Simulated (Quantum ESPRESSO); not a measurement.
# Band extrema and thermoelectric coefficients of KBr, part 4 of 5

How do electrons and holes move in KBr? Find the band edges, their curvature and the transport coefficients against doping.

Quantum ESPRESSO 7.5; DFT LDA, scalar-relativistic, plane waves, PseudoDojo norm-conserving pseudopotentials.

So far, gap on the ground-state mesh (eV): step 2 (a first look on a coarse mesh) 3.47; step 3 (relaxing the structure) 4.03. The relaxed cell has a = 3.827 Å (conventional setting).

## (6) Bands along a path

Eigenvalues along a path through the zone show the dispersion between the points of the mesh.

A path through the symmetry points, for the eye.

Contents of bands.in:

```
&CONTROL
  verbosity = 'high'
  calculation = 'bands'
  prefix      = 'x'
  outdir      = './tmp'
  pseudo_dir  = './pseudo'
/
&SYSTEM
  nbnd = 16
  ibrav       = 0
  nat         = 2
  ntyp        = 2
  ecutwfc     = 72.0
  occupations = 'fixed'
/
&ELECTRONS
  diago_full_acc = .true.
  diago_thr_init = 1.0d-9
  conv_thr         = 1.0d-12
  mixing_beta      = 0.7
  electron_maxstep = 100
/
ATOMIC_SPECIES
 K      39.0983  K.upf
 Br     79.9040  Br.upf
CELL_PARAMETERS angstrom
     3.827325953    0.000000000    0.000000000
     0.000000000    3.827325953    0.000000000
     0.000000000    0.000000000    3.827325953
ATOMIC_POSITIONS crystal
 K      0.000000000   0.000000000   0.000000000
 Br     0.500000000   0.500000000   0.500000000
K_POINTS crystal
 50
   0.000000000  0.000000000  0.000000000 1
   0.000000000  0.062500000  0.000000000 1
   0.000000000  0.125000000  0.000000000 1
   0.000000000  0.187500000  0.000000000 1
   0.000000000  0.250000000  0.000000000 1
   0.000000000  0.312500000  0.000000000 1
   0.000000000  0.375000000  0.000000000 1
   0.000000000  0.437500000  0.000000000 1
      [... 42 more points cut here ...]
```

Command:

```sh
$ OMP_NUM_THREADS=1 mpirun -n 4 pw.x -nk 4 -in bands.in > bands.out
```

The log of the run:

```text
[banner, memory and clock lines left out]
Program PWSCF v.7.5

     Atomic positions and unit cell read from directory:
     ./tmp/x.save/

     Message from routine setup:
     using ibrav=0 with symmetry is DISCOURAGED, use correct ibrav instead

     G-vector sticks info

     bravais-lattice index     =            0
     lattice parameter (alat)  =       7.2326  a.u.
     unit-cell volume          =     378.3406 (a.u.)^3
     number of atoms/cell      =            2
     number of atomic types    =            2
     number of electrons       =        16.00
     number of Kohn-Sham states=           16
     kinetic-energy cutoff     =      72.0000  Ry
     charge density cutoff     =     288.0000  Ry
     Exchange-correlation= SLA  PW   NOGX NOGC
                           (   1   4   0   0   0   0   0)

     celldm(1)=   7.232598  celldm(2)=   0.000000  celldm(3)=   0.000000
     celldm(4)=   0.000000  celldm(5)=   0.000000  celldm(6)=   0.000000

     crystal axes: (cart. coord. in units of alat)
               a(1) = (   1.000000   0.000000   0.000000 )
               a(2) = (   0.000000   1.000000   0.000000 )
               a(3) = (   0.000000   0.000000   1.000000 )

     reciprocal axes: (cart. coord. in units 2 pi/alat)
               b(1) = (  1.000000  0.000000  0.000000 )
               b(2) = (  0.000000  1.000000  0.000000 )
               b(3) = (  0.000000  0.000000  1.000000 )

     PseudoPot. # 1 for K  read from file:
     ./pseudo/K.upf
     Pseudo is Norm-conserving + core correction, Zval =  9.0
     Using radial grid of 2170 points,  6 beta functions with:
                l(1) =   0
                l(2) =   0
                l(3) =   1
                l(4) =   1
                l(5) =   2
                l(6) =   2

     PseudoPot. # 2 for Br read from file:
     ./pseudo/Br.upf
     Pseudo is Norm-conserving + core correction, Zval =  7.0
     Using radial grid of 1084 points,  6 beta functions with:
                l(1) =   0
                l(2) =   0
                l(3) =   1
                l(4) =   1
                l(5) =   2
                l(6) =   2

     atomic species   valence    mass     pseudopotential
     K                 9.00    39.09830     K ( 1.00)
     Br                7.00    79.90400     Br( 1.00)

     48 Sym. Ops., with inversion, found

   Cartesian axes

     site n.     atom                  positions (alat units)
         1        K      tau(   1) = (   0.0000000   0.0000000   0.0000000  )
         2        Br     tau(   2) = (   0.5000000   0.5000000   0.5000000  )

   Crystallographic axes

     site n.     atom                  positions (cryst. coord.)
         1        K      tau(   1) = (  0.0000000  0.0000000  0.0000000  )
         2        Br     tau(   2) = (  0.5000000  0.5000000  0.5000000  )

     number of k points=    50
                       cart. coord. in units 2pi/alat
        k(    1) = (   0.0000000   0.0000000   0.0000000), wk =   0.0400000
        k(    2) = (   0.0000000   0.0625000   0.0000000), wk =   0.0400000
        k(    3) = (   0.0000000   0.1250000   0.0000000), wk =   0.0400000
        k(    4) = (   0.0000000   0.1875000   0.0000000), wk =   0.0400000
        k(    5) = (   0.0000000   0.2500000   0.0000000), wk =   0.0400000
        k(    6) = (   0.0000000   0.3125000   0.0000000), wk =   0.0400000
        [...]

                       cryst. coord.
        k(    1) = (   0.0000000   0.0000000   0.0000000), wk =   0.0400000
        k(    2) = (   0.0000000   0.0625000   0.0000000), wk =   0.0400000
        k(    3) = (   0.0000000   0.1250000   0.0000000), wk =   0.0400000
        k(    4) = (   0.0000000   0.1875000   0.0000000), wk =   0.0400000
        k(    5) = (   0.0000000   0.2500000   0.0000000), wk =   0.0400000
        k(    6) = (   0.0000000   0.3125000   0.0000000), wk =   0.0400000
        [...]

     Dense  grid:    31343 G-vectors     FFT dimensions: (  40,  40,  40)

     Dynamical RAM for                 wfc:       0.95 MB

     Dynamical RAM for     wfc (w. buffer):       0.95 MB

     Dynamical RAM for           str. fact:       0.96 MB

     Dynamical RAM for           local pot:       0.00 MB

     Dynamical RAM for          nlocal pot:       2.14 MB

     Dynamical RAM for                qrad:       2.73 MB

     Dynamical RAM for          rho,v,vnew:       2.90 MB

     Dynamical RAM for           G-vectors:       2.03 MB

     Dynamical RAM for          h,s,v(r/c):       0.05 MB

     Dynamical RAM for          <psi|beta>:       0.01 MB

     Dynamical RAM for                 psi:       1.91 MB

     Dynamical RAM for                hpsi:       1.91 MB

     Dynamical RAM for      wfcinit/wfcrot:       1.91 MB

     The potential is recalculated from file :
     ./tmp/x.save/charge-density

     Starting wfcs are    9 randomized atomic wfcs +    7 random wfcs

     Band Structure Calculation
     Davidson diagonalization with overlap

     Computing kpt #:     1  of    13 on this pool

     Computing kpt #:     2  of    13 on this pool

     Computing kpt #:     3  of    13 on this pool

     Computing kpt #:     4  of    13 on this pool

     Computing kpt #:     5  of    13 on this pool

     Computing kpt #:     6  of    13 on this pool

     Computing kpt #:     7  of    13 on this pool

     Computing kpt #:     8  of    13 on this pool

     Computing kpt #:     9  of    13 on this pool

     Computing kpt #:    10  of    13 on this pool

     Computing kpt #:    11  of    13 on this pool

     Computing kpt #:    12  of    13 on this pool

     Computing kpt #:    13  of    13 on this pool

     ethr =  1.00E-09,  avg # of iterations = 43.1

     End of band structure calculation

          k = 0.0000 0.0000 0.0000 (  3887 PWs)   bands (ev):

   -24.6319  -9.7130  -8.2323  -8.2323  -8.2323   3.1967   3.1967   3.1967
     7.5528   8.8431   8.8431  13.3146  13.3146  13.3146  16.2442  16.2442

          k = 0.0000 0.0625 0.0000 (  3891 PWs)   bands (ev):

   -24.6310  -9.7190  -8.2308  -8.2308  -8.2258   3.0659   3.1961   3.1961
     7.6792   8.8772   8.9576  13.2992  13.2992  13.3337  16.0434  16.3013

          k = 0.0000 0.1250 0.0000 (  3879 PWs)   bands (ev):

   -24.6285  -9.7366  -8.2265  -8.2265  -8.2070   2.7318   3.1941   3.1941
     7.9973   8.9789   9.2948  13.2617  13.2617  13.3896  15.5348  16.4623

          k = 0.0000 0.1875 0.0000 (  3899 PWs)   bands (ev):

   -24.6247  -9.7634  -8.2201  -8.2201  -8.1771   2.3049   3.1909   3.1909
     8.4097   9.1462   9.8129  13.2232  13.2232  13.4772  14.8768  16.6574

     [... levels at further points cut ...]
          k = 0.5000 0.5000 0.0000 (  3900 PWs)   bands (ev):

   -24.5877  -9.3388  -8.4968  -8.4968  -8.1645   1.7622   1.7622   3.5193
     8.4118   9.8800  11.4179  11.4179  14.6144  14.6144  14.9469  14.9482

     XML data file, pseudopotentials, collected wavefunctions
```

The job ended after 9.7 s (4 MPI ranks of Arm Neoverse V1, shared host; peak memory 0.08 GiB; 38 s of CPU time).

Electronic bands along the path, in eV, zero at the Fermi or highest occupied level of the dense run; v1 is the highest filled band, c1 the lowest empty one:

```csv
point,v3,v2,v1,c1,c2,c3,c4
Γ,-0.32,-0.32,-0.32,4.03,5.32,5.32,9.79
halfway,-1.65,-0.33,-0.33,5.35,5.86,6.90,9.69
X,-2.57,-0.34,-0.34,6.81,6.86,8.26,8.71
halfway,-2.19,-1.14,-0.18,6.00,6.73,8.57,8.65
M,-1.76,-1.76,0.00,4.89,6.36,7.90,7.90
halfway,-1.60,-1.18,-0.26,6.05,6.32,7.65,8.70
Γ,-0.32,-0.32,-0.32,4.03,5.32,5.32,9.79
halfway,-1.36,-1.22,-1.22,7.16,7.29,7.29,8.05
R,-1.95,-1.95,-1.95,7.48,7.48,7.48,9.87
halfway,-2.02,-1.25,-1.00,6.54,7.01,7.59,8.92
X,-2.57,-0.34,-0.34,6.81,6.86,8.26,8.71
jump to R,-1.95,-1.95,-1.95,7.48,7.48,7.48,9.87
halfway,-1.85,-1.85,-1.12,5.93,7.63,7.63,8.25
M,-1.76,-1.76,0.00,4.89,6.36,7.90,7.90
```

The electronic bands as a text plot (rows in eV, shown from -2.6 to 9.0 only):

```
    8.7 |      ++++ +     ++++        ++++          + ++++  +
    8.3 |      +++++ +  ++++            +++             ++   +
    7.8 |     +       ++++  ++                   ++++       +++++
    7.3 |    +                          ++++++++++++ +++  ++
    6.8 |   +  ++++++         +       ++  +++    +  ++++++ +   +
    6.3 |  + ++    + ++++++++++      +++          +++       +   +
    5.8 | ++++      +      +++ +                             +
    5.4 |++ +        +    +   + ++++++                        ++
    4.9 |  +          ++++     +                                +
    4.4 | +                     ++ ++
    3.9 |+                        +
    3.4 |
    3.0 |
    2.5 |
    2.0 |
    1.5 |
    1.0 |
    0.6 |
    0.1 |            ******                                     *
   -0.4 |************      ***********                ****     *
   -0.9 | *        *          **     ***            **       **
   -1.4 |  *        **    *****       *****       ***       *
   -1.8 |   **       *******               **********     *******
   -2.3 |     *******                                *****
         Γ      X      M          Γ            R        X|R     M
```

On this path the gap is indirect, 4.03 eV, with the valence top at M and the conduction bottom at Γ. The least direct gap is 4.36 eV.

## (7) Effective masses

The curvature is taken from levels at small steps around each extremum, in 13 directions and at two step lengths.

bands.in: that of step 6 with these lines changed.

```diff
@@ -33,11 +33,11 @@
 K_POINTS crystal
- 50
+ 212
    0.000000000  0.000000000  0.000000000 1
-   0.000000000  0.062500000  0.000000000 1
-   0.000000000  0.125000000  0.000000000 1
-   0.000000000  0.187500000  0.000000000 1
-   0.000000000  0.250000000  0.000000000 1
-   0.000000000  0.312500000  0.000000000 1
-   0.000000000  0.375000000  0.000000000 1
-   0.000000000  0.437500000  0.000000000 1
-      [... 42 more points cut here ...]
+   0.004873103  0.000000000  0.000000000 1
+   0.000000000  0.004873103  0.000000000 1
+   0.000000000  0.000000000  0.004873103 1
+   0.003445804  0.003445804  0.000000000 1
+   0.003445804 -0.003445804  0.000000000 1
+   0.003445804  0.000000000  0.003445804 1
+   0.003445804  0.000000000 -0.003445804 1
+      [... 204 more points cut here ...]
```

The log of the run:

```text
[banner, memory and clock lines left out]
Program PWSCF v.7.5

     Atomic positions and unit cell read from directory:
     ./tmp/x.save/

     Message from routine setup:
     using ibrav=0 with symmetry is DISCOURAGED, use correct ibrav instead

     G-vector sticks info

     bravais-lattice index     =            0
     lattice parameter (alat)  =       7.2326  a.u.
     unit-cell volume          =     378.3406 (a.u.)^3
     number of atoms/cell      =            2
     number of atomic types    =            2
     number of electrons       =        16.00
     number of Kohn-Sham states=           16
     kinetic-energy cutoff     =      72.0000  Ry
     charge density cutoff     =     288.0000  Ry
     Exchange-correlation= SLA  PW   NOGX NOGC
                           (   1   4   0   0   0   0   0)

     celldm(1)=   7.232598  celldm(2)=   0.000000  celldm(3)=   0.000000
     celldm(4)=   0.000000  celldm(5)=   0.000000  celldm(6)=   0.000000

     crystal axes: (cart. coord. in units of alat)
               a(1) = (   1.000000   0.000000   0.000000 )
               a(2) = (   0.000000   1.000000   0.000000 )
               a(3) = (   0.000000   0.000000   1.000000 )

     reciprocal axes: (cart. coord. in units 2 pi/alat)
               b(1) = (  1.000000  0.000000  0.000000 )
               b(2) = (  0.000000  1.000000  0.000000 )
               b(3) = (  0.000000  0.000000  1.000000 )

     PseudoPot. # 1 for K  read from file:
     ./pseudo/K.upf
     Pseudo is Norm-conserving + core correction, Zval =  9.0
     Using radial grid of 2170 points,  6 beta functions with:
                l(1) =   0
                l(2) =   0
                l(3) =   1
                l(4) =   1
                l(5) =   2
                l(6) =   2

     PseudoPot. # 2 for Br read from file:
     ./pseudo/Br.upf
     Pseudo is Norm-conserving + core correction, Zval =  7.0
     Using radial grid of 1084 points,  6 beta functions with:
                l(1) =   0
                l(2) =   0
                l(3) =   1
                l(4) =   1
                l(5) =   2
                l(6) =   2

     atomic species   valence    mass     pseudopotential
     K                 9.00    39.09830     K ( 1.00)
     Br                7.00    79.90400     Br( 1.00)

     48 Sym. Ops., with inversion, found

   Cartesian axes

     site n.     atom                  positions (alat units)
         1        K      tau(   1) = (   0.0000000   0.0000000   0.0000000  )
         2        Br     tau(   2) = (   0.5000000   0.5000000   0.5000000  )

   Crystallographic axes

     site n.     atom                  positions (cryst. coord.)
         1        K      tau(   1) = (  0.0000000  0.0000000  0.0000000  )
         2        Br     tau(   2) = (  0.5000000  0.5000000  0.5000000  )

     number of k points=   212
                       cart. coord. in units 2pi/alat
        k(    1) = (   0.0000000   0.0000000   0.0000000), wk =   0.0094340
        k(    2) = (   0.0048731   0.0000000   0.0000000), wk =   0.0094340
        k(    3) = (   0.0000000   0.0048731   0.0000000), wk =   0.0094340
        k(    4) = (   0.0000000   0.0000000   0.0048731), wk =   0.0094340
        k(    5) = (   0.0034458   0.0034458   0.0000000), wk =   0.0094340
        k(    6) = (   0.0034458  -0.0034458   0.0000000), wk =   0.0094340
        [...]

                       cryst. coord.
        k(    1) = (   0.0000000   0.0000000   0.0000000), wk =   0.0094340
        k(    2) = (   0.0048731   0.0000000   0.0000000), wk =   0.0094340
        k(    3) = (   0.0000000   0.0048731   0.0000000), wk =   0.0094340
        k(    4) = (   0.0000000   0.0000000   0.0048731), wk =   0.0094340
        k(    5) = (   0.0034458   0.0034458   0.0000000), wk =   0.0094340
        k(    6) = (   0.0034458  -0.0034458   0.0000000), wk =   0.0094340
        [...]

     Dense  grid:    31343 G-vectors     FFT dimensions: (  40,  40,  40)

     Dynamical RAM for                 wfc:       0.95 MB

     Dynamical RAM for     wfc (w. buffer):       0.95 MB

     Dynamical RAM for           str. fact:       0.96 MB

     Dynamical RAM for           local pot:       0.00 MB

     Dynamical RAM for          nlocal pot:       2.14 MB

     Dynamical RAM for                qrad:       2.73 MB

     Dynamical RAM for          rho,v,vnew:       2.90 MB

     Dynamical RAM for           G-vectors:       2.03 MB

     Dynamical RAM for          h,s,v(r/c):       0.05 MB

     Dynamical RAM for          <psi|beta>:       0.01 MB

     Dynamical RAM for                 psi:       1.91 MB

     Dynamical RAM for                hpsi:       1.91 MB

     Dynamical RAM for      wfcinit/wfcrot:       1.91 MB

     The potential is recalculated from file :
     ./tmp/x.save/charge-density

     Starting wfcs are    9 randomized atomic wfcs +    7 random wfcs

     Band Structure Calculation
     Davidson diagonalization with overlap

     Computing kpt #:     1  of    53 on this pool

     Computing kpt #:     2  of    53 on this pool

     Computing kpt #:     3  of    53 on this pool

     Computing kpt #:     4  of    53 on this pool

     Computing kpt #:     5  of    53 on this pool

     Computing kpt #:     6  of    53 on this pool

     Computing kpt #:     7  of    53 on this pool

     Computing kpt #:     8  of    53 on this pool

     Computing kpt #:     9  of    53 on this pool

     Computing kpt #:    10  of    53 on this pool

     Computing kpt #:    11  of    53 on this pool

     Computing kpt #:    12  of    53 on this pool

     Computing kpt #:    13  of    53 on this pool

     Computing kpt #:    14  of    53 on this pool

     Computing kpt #:    15  of    53 on this pool

     Computing kpt #:    16  of    53 on this pool

[...]
Computing kpt #:    46  of    53 on this pool

     Computing kpt #:    47  of    53 on this pool

     Computing kpt #:    48  of    53 on this pool

     Computing kpt #:    49  of    53 on this pool

     Computing kpt #:    50  of    53 on this pool

     Computing kpt #:    51  of    53 on this pool

     Computing kpt #:    52  of    53 on this pool

     Computing kpt #:    53  of    53 on this pool

     ethr =  1.00E-09,  avg # of iterations = 36.6

     End of band structure calculation

          k = 0.0000 0.0000 0.0000 (  3887 PWs)   bands (ev):

   -24.6319  -9.7130  -8.2323  -8.2323  -8.2323   3.1967   3.1967   3.1967
     7.5528   8.8431   8.8431  13.3146  13.3146  13.3146  16.2442  16.2442

          k = 0.0049 0.0000 0.0000 (  3887 PWs)   bands (ev):

   -24.6318  -9.7130  -8.2322  -8.2322  -8.2322   3.1959   3.1967   3.1967
     7.5536   8.8433   8.8438  13.3145  13.3145  13.3147  16.2429  16.2446

          k = 0.0000 0.0049 0.0000 (  3887 PWs)   bands (ev):

   -24.6318  -9.7130  -8.2322  -8.2322  -8.2322   3.1959   3.1967   3.1967
     7.5536   8.8433   8.8438  13.3145  13.3145  13.3147  16.2429  16.2446

          k = 0.0000 0.0000 0.0049 (  3887 PWs)   bands (ev):

   -24.6318  -9.7130  -8.2322  -8.2322  -8.2322   3.1959   3.1967   3.1967
     7.5536   8.8433   8.8438  13.3145  13.3145  13.3147  16.2429  16.2446

     [... levels at further points cut ...]
          k = 0.0106-0.0106-0.0106 (  3887 PWs)   bands (ev):

   -24.6318  -9.7135  -8.2325  -8.2325  -8.2309   3.1900   3.1942   3.1942
     7.5641   8.8494   8.8494  13.3111  13.3111  13.3203  16.2377  16.2377

     XML data file, pseudopotentials, collected wavefunctions
```

Run time: 34 s. Hardware: 4 MPI ranks; peak memory 0.08 GiB; 2.2 min of CPU time.

Numbers from this step:

| Item | Value |
| --- | --- |
| gap | 4.034 eV |
| least direct gap at the extrema | 4.356 eV |

Principal masses from central differences at 0.008 and 0.03 1/Å; none where several bands meet, where no mass tensor could be fitted or where the gap at the point is too small for a parabola; 0.04 and 0.08 1/Å away from Γ, extrapolated to zero step, since the plane-wave count jumps with k. Band extrema:

```csv
band,point,k1,k2,k3,valleys in the zone,degeneracy,E - E_VBM (eV),direct gap there (eV),m1 (m_e),m2 (m_e),m3 (m_e),DOS mass of one valley (m_e),conductivity mass (m_e),non-parabolicity (1/eV)
conduction,Γ,0,0,0,1,1,4.034,4.356,0.301,0.301,0.301,0.301,0.301,-
conduction,M,0,-0.5,-0.5,3,1,4.893,4.893,0.486,0.486,0.566,0.512,0.51,-
valence,M,0,-0.5,-0.5,3,1,0,4.893,0.377,2.73,2.73,1.41,0.885,-
valence,Γ,0,0,0,1,3,-0.3226,4.356,-,-,-,-,-,-
```

Cartesian directions of the cell. Directional masses, by row:

```csv
band,point,branch from the edge,offset from the edge (eV),m along 100 (m_e),m along 010 (m_e),m along 001 (m_e),m along 110 (m_e),m along 101 (m_e),m along 011 (m_e),m along 111 (m_e)
conduction,Γ,1,0,0.301,0.301,0.301,0.301,0.301,0.301,0.301
conduction,M,1,0,0.566,0.486,0.486,0.523,0.523,0.486,0.51
valence,M,1,0,0.377,2.73,2.73,0.662,0.662,2.73,0.885
valence,Γ,1,0,60,60,60,-,-,-,1.36
valence,Γ,2,0,60,60,60,0.913,0.913,0.913,1.36
valence,Γ,3,0,0.293,0.293,0.293,0.429,0.429,0.429,0.507
```

Band alignment, in eV, zero at the valence-band maximum:

```csv
,energy (eV)
conduction Γ,4.03
conduction M,4.89
valence M,0.00
valence Γ,-0.32
valence Γ,-0.32
valence Γ,-0.32
```

The refined gap is 4.034 eV, within a few meV of the value on the ground-state mesh.

(Continued in part 5 of 5.)

[Launcher and loader lines and one remark on files are left out of these logs.]

[Logs are printed without paths, hosts, clocks, repeated set-up lines and the standing remarks that a program may print on its own settings, such as how far it seeks lower states.]

[Hosts, paths, dates, database ids (printed as entryN), source tags and the programs' standing remarks are cut or masked in the printed files.]
